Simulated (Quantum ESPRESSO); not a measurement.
# H5C3: which shell does photoemission see at 21.2 and 1486.7 eV? (LDA)

The valence band of H5C3 mixes several shells. Work out by hand which one leads the spectrum's area at each photon energy.

Filled states come from the projected DOS of Quantum ESPRESSO 7.5 (LDA, plane waves); cross sections σ and asymmetry parameters β are those of free atoms in a Dirac–Hartree–Slater calculation. A shell's area is states × σ × angular factor, which is 1 + β·P₂(cos θ) for linear light, with θ = 30° from the polarisation and P₂ = 0.625.

**At 21.2 eV** (states counted from 11.2 eV below the zero; other shells add 0 to the products' sum of 252):

```
shell  filled states a cell  cross section (Mb an electron)     β  angular factor  product  share by hand (%)  share in the simulated spectrum (%)
 C 2s                  4.11                           0.584  2.00            2.25      5.4                  2                                    2
 C 2p                 37.24                            2.74  1.32            1.83      186                 74                                   74
 H 1s                 14.14                            1.88  2.00            2.25     59.9                 24                                   24
```

**At 1486.7 eV** (states counted from 15.6 eV below the zero; other shells add 0 to the products' sum of 0.00879):

| shell | filled states a cell | cross section (Mb an electron) | β | angular factor | product | share by hand (%) | share in the simulated spectrum (%) |
| --- | --- | --- | --- | --- | --- | --- | --- |
| C 2s | 11.63 | 0.000314 | 2.00 | 2.25 | 0.00821 | 93 | 93 |
| C 2p | 39.39 | 9.78e-06 | 0.34 | 1.21 | 0.000467 | 5 | 6 |
| H 1s | 16.34 | 3.02e-06 | 2.00 | 2.25 | 0.000111 | 1 | 1 |

C 2p leads at 21.2 eV and C 2s at 1486.7 eV. Between the two energies σ of C 2p changes by a factor 3.6e-6 and that of C 2s by 5.4e-4, so their ratio moves 150-fold in favour of the second. The simulated spectrum uses the same rule on the energy-resolved DOS, so the two share columns agree within a few points.

Only crystals where the two columns agree within 4 points and the lead is clear are worked in this form. Free-atom cross sections ignore the solid's final states, no escape depth or background enters, and the count of states a shell hangs on the projection.

Measured cost of this study's runs, whether or not they are used above (LDA, H5C3, 32 atoms, k-mesh 6×6×4, cutoff 544.2 eV), all on 4 MPI ranks of Arm Neoverse V1, shared host:

| program | run | wall time |
| --- | --- | --- |
| Quantum ESPRESSO's pw.x | SCF | 3.8 min |
| Quantum ESPRESSO's projwfc.x | projections | 13 s |

Each time is that of one step. Some steps read the files of earlier runs, which need not all be listed here.

[Logs are printed without paths, hosts, clocks, repeated set-up lines and the standing remarks that a program may print on its own settings, such as how far it seeks lower states.]
